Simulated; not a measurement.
# Magnetic state of CmCl3 from several starts, part 2 of 2

Wanted: the moments of CmCl3 and the energy of each order that was tried.

Plane-wave spin-polarised DFT; first run at LDA with U = 3 eV on Cm f; each input names its own settings.

So far, largest site moment (μB): step 2 (order 1, typed as ferro ++) 6.76; step 3 (start 2: antiferro q=(0,0,1/2) +−+−) 6.75; step 4 (run 3 (antiferro +−)) 6.75; step 5 (start 4: antiferro q=(0,1/2,0) +−+−) 6.75; step 6 (run 5 (antiferro q=(0,1/2,0) +−−+)) 6.75.

In doubt: an open 5f shell, unless half filled, can sit in one of many states (step 7), so energies may not be the lowest and differences between runs may mislead.

## (7) Start 6: ferro ++

The same order again, its shells started from the orbital state of the lowest run.

input.yaml

```yaml
crystal:
  lattice:
    - [7.3743, 0.0, 0.0]
    - [-3.68715, 6.3863311351, 0.0]
    - [0.0, 0.0, 4.185]
  atoms:
    - { symbol: Cm, position: [0.3333333333, 0.6666666667, 0.25], spin: 7.0 }
    - { symbol: Cm, position: [0.6666666667, 0.3333333333, 0.75], spin: 7.0 }
    - { symbol: Cl, position: [0.3882, 0.3018, 0.25] }
    - { symbol: Cl, position: [0.0864, 0.3882, 0.75] }
    - { symbol: Cl, position: [0.6982, 0.0864, 0.25] }
    - { symbol: Cl, position: [0.6118, 0.6982, 0.75] }
    - { symbol: Cl, position: [0.9136, 0.6118, 0.25] }
    - { symbol: Cl, position: [0.3018, 0.9136, 0.75] }
magnetization:
  spin_polarized: true
kpoints:
  mp_grid: { grid: [6, 6, 8] }
hamiltonian:
  xc: lda
  hubbard:
    occupation_matrices:
      a0_more:
        matrix:
          - [0.998, 0.0, 0.0, 0.0, 0.0, 0.0, 0.0]
          - [0.0, 0.998, 0.0, 0.0, 0.0, 0.0, 0.0]
          - [0.0, 0.0, 0.998, 0.0, 0.0, 0.0, 0.0]
          - [0.0, 0.0, 0.0, 0.998, 0.0, 0.0, 0.0]
          - [0.0, 0.0, 0.0, 0.0, 0.998, 0.0, 0.0]
          - [0.0, 0.0, 0.0, 0.0, 0.0, 0.998, 0.0]
          - [0.0, 0.0, 0.0, 0.0, 0.0, 0.0, 0.998]
      a0_less:
        matrix:
          - [0.0092, 0.0, 0.0, 0.0, 0.0, 0.0, 0.0]
          - [0.0, 0.0228, 0.0, 0.0, 0.0, 0.0, 0.0]
          - [0.0, 0.0, 0.0228, 0.0, 0.0, 0.0, 0.0]
          - [0.0, 0.0, 0.0, 0.0176, 0.0, 0.0, 0.0]
          - [0.0, 0.0, 0.0, 0.0, 0.0176, 0.0, 0.0]
          - [0.0, 0.0, 0.0, 0.0, 0.0, 0.0201, 0.0054]
          - [0.0, 0.0, 0.0, 0.0, 0.0, 0.0054, 0.0097]
      a1_more:
        matrix:
          - [0.998, 0.0, 0.0, 0.0, 0.0, 0.0, 0.0]
          - [0.0, 0.998, 0.0, 0.0, 0.0, 0.0, 0.0]
          - [0.0, 0.0, 0.998, 0.0, 0.0, 0.0, 0.0]
          - [0.0, 0.0, 0.0, 0.998, 0.0, 0.0, 0.0]
          - [0.0, 0.0, 0.0, 0.0, 0.998, 0.0, 0.0]
          - [0.0, 0.0, 0.0, 0.0, 0.0, 0.998, 0.0]
          - [0.0, 0.0, 0.0, 0.0, 0.0, 0.0, 0.998]
      a1_less:
        matrix:
          - [0.0092, 0.0, 0.0, 0.0, 0.0, 0.0, 0.0]
          - [0.0, 0.0228, 0.0, 0.0, 0.0, 0.0, 0.0]
          - [0.0, 0.0, 0.0228, 0.0, 0.0, 0.0, 0.0]
          - [0.0, 0.0, 0.0, 0.0176, 0.0, 0.0, 0.0]
          - [0.0, 0.0, 0.0, 0.0, 0.0176, 0.0, 0.0]
          - [0.0, 0.0, 0.0, 0.0, 0.0, 0.0201, 0.0054]
          - [0.0, 0.0, 0.0, 0.0, 0.0, 0.0054, 0.0097]
    sites:
      - { site: 0, l: f, u_eff: 3.0, starting_ns: [{ spin: up, occupation_matrix: a0_more }, { spin: down, occupation_matrix: a0_less }] }
      - { site: 1, l: f, u_eff: 3.0, starting_ns: [{ spin: up, occupation_matrix: a1_more }, { spin: down, occupation_matrix: a1_less }] }
    projectors: ortho-atomic
scf:
  occupations: { method: fermi_dirac, width: 0.05 }
  lower_state_search: "off"
checkpoint:
  write: ground.run
  compress: false
  write_wavefunctions: false
  write_every: 100000
```

The run is started by

```console
$ dft run input.yaml --threads 4 --pin off --max-ram 15360MiB --backend cpu --events-out ev --progress --plain --runs-dir out
```

Elapsed: 20 s, on 4 threads of Arm Neoverse V1, shared host; peak memory 1.1 GiB; 76 s of CPU time.

The run ends ferromagnetic, with moments up to 6.76 μB.

It ends on the same state as the earlier run of this order.

## (8) Energies of the orders

Lowest of the starts tried; no proof of the ground state. Ranking, by row:

| typed order | final state | order kept | energy over the lowest (meV an atom) | energy (meV a magnetic atom) | largest moment (μB) | net moment (μB a cell) | atoms |
| --- | --- | --- | --- | --- | --- | --- | --- |
| antiferro q=(0,0,1/2) +-+- | antiferromagnetic | yes | 0 | 0 | 6.753 | 0 | 16 |
| ferro ++ | ferromagnetic | yes | 0.114 | 0.455 | 6.756 | 14 | 8 |
| antiferro q=(0,1/2,0) +-+- | antiferromagnetic | yes | 0.325 | 1.298 | 6.755 | 0 | 16 |
| antiferro q=(0,1/2,0) +--+ | antiferromagnetic | yes | 0.545 | 2.182 | 6.753 | 0 | 16 |
| antiferro +- | antiferromagnetic | yes | 0.777 | 3.108 | 6.752 | 0 | 8 |

## (9) Check by the couplings

Couplings from a run on the lowest state (constrained moments), the nearest shells, then any above a tenth of the largest J:

```
 pair  distance (Å)  mean J (meV)  range within the shell (meV)
Cm–Cm          4.18        -0.449                             0
Cm–Cm          4.74         0.228                         0.022
Cm–Cm          7.37      -0.00385                             0
Cm–Cm          7.59       0.00334                             0
Cm–Cm          8.37      -0.00391                             0
Cm–Cm          8.48      -0.00139                             0
Cm–Cm          8.77        3.0e-5                             0
Cm–Cm         10.58       -1.5e-5                             0
```

With E = −Σ J e·e over ordered pairs, summed pair by pair out to 11.30 Å, the orders cost (meV a magnetic atom):

```
               typed order  self-consistent  from the couplings
antiferro q=(0,0,1/2) +-+-              0.0                 0.0
                  ferro ++              0.5                 0.5
antiferro q=(0,1/2,0) +-+-              1.3                 1.4
antiferro q=(0,1/2,0) +--+              2.2                 2.3
              antiferro +-              3.1                 3.3
```

## (10) Results

| Property | Result |
| --- | --- |
| lowest state found | antiferromagnetic (typed antiferro q=(0,0,1/2) +−+−) |
| largest site moment in that state | 6.75 μB |
| net moment a cell in that state | 0 μB |
| next state | ferromagnetic, 0.455 meV a magnetic atom higher |

**Reading.** Of the runs that finished, the antiferromagnetic state from the start «antiferro q=(0,0,1/2) +−+−» lies lowest, with moments up to 6.75 μB, 0.46 meV a magnetic atom below the next, a ferromagnetic state. The two lowest states lie so close that the mesh, the functional or spin–orbit coupling could swap them. The moments on Cm change by no more than 1 % between the orders, so they keep their size. A coupling run on the lowest state with moments reads a negative rotation (-0.71 meV a cell at q = (0.00, 0.00, 0.25) of its cell, a point of a coarse mesh), so another order, collinear or not, may lie lower; for orders in the ranking the self-consistent energies outweigh this reading. The couplings rank the orders as the self-consistent runs do; the largest miss is 0.175 meV, on an order at 3.11 meV.

To bear in mind: Only 5 distinct collinear end states were compared; further patterns, canted and longer-period orders are not in the ranking. The cell is a database entry; whether it is the phase that this substance takes at low temperature was not checked, so the results belong to this structure alone. The program's own search for lower states was off in the run that this rests on. Open f shells have many stationary orbital fillings and no spin–orbit coupling acts here, so the state need not be the lowest and spin-only moments miss the orbital part.

[Logs and program files are shortened in this print: banners, set-up blocks, solver, clock and traceback lines can be left out without a mark of their own.]

[Logs are printed without paths, hosts, clocks, repeated set-up lines and the standing remarks that a program may print on its own settings, such as how far it seeks lower states.]

[Hosts, paths, dates, database ids (printed as entryN), source tags and the programs' standing remarks are cut or masked in the printed files.]

[Where a cell is said to come from a database of computed structures, the database is the Materials Project.]
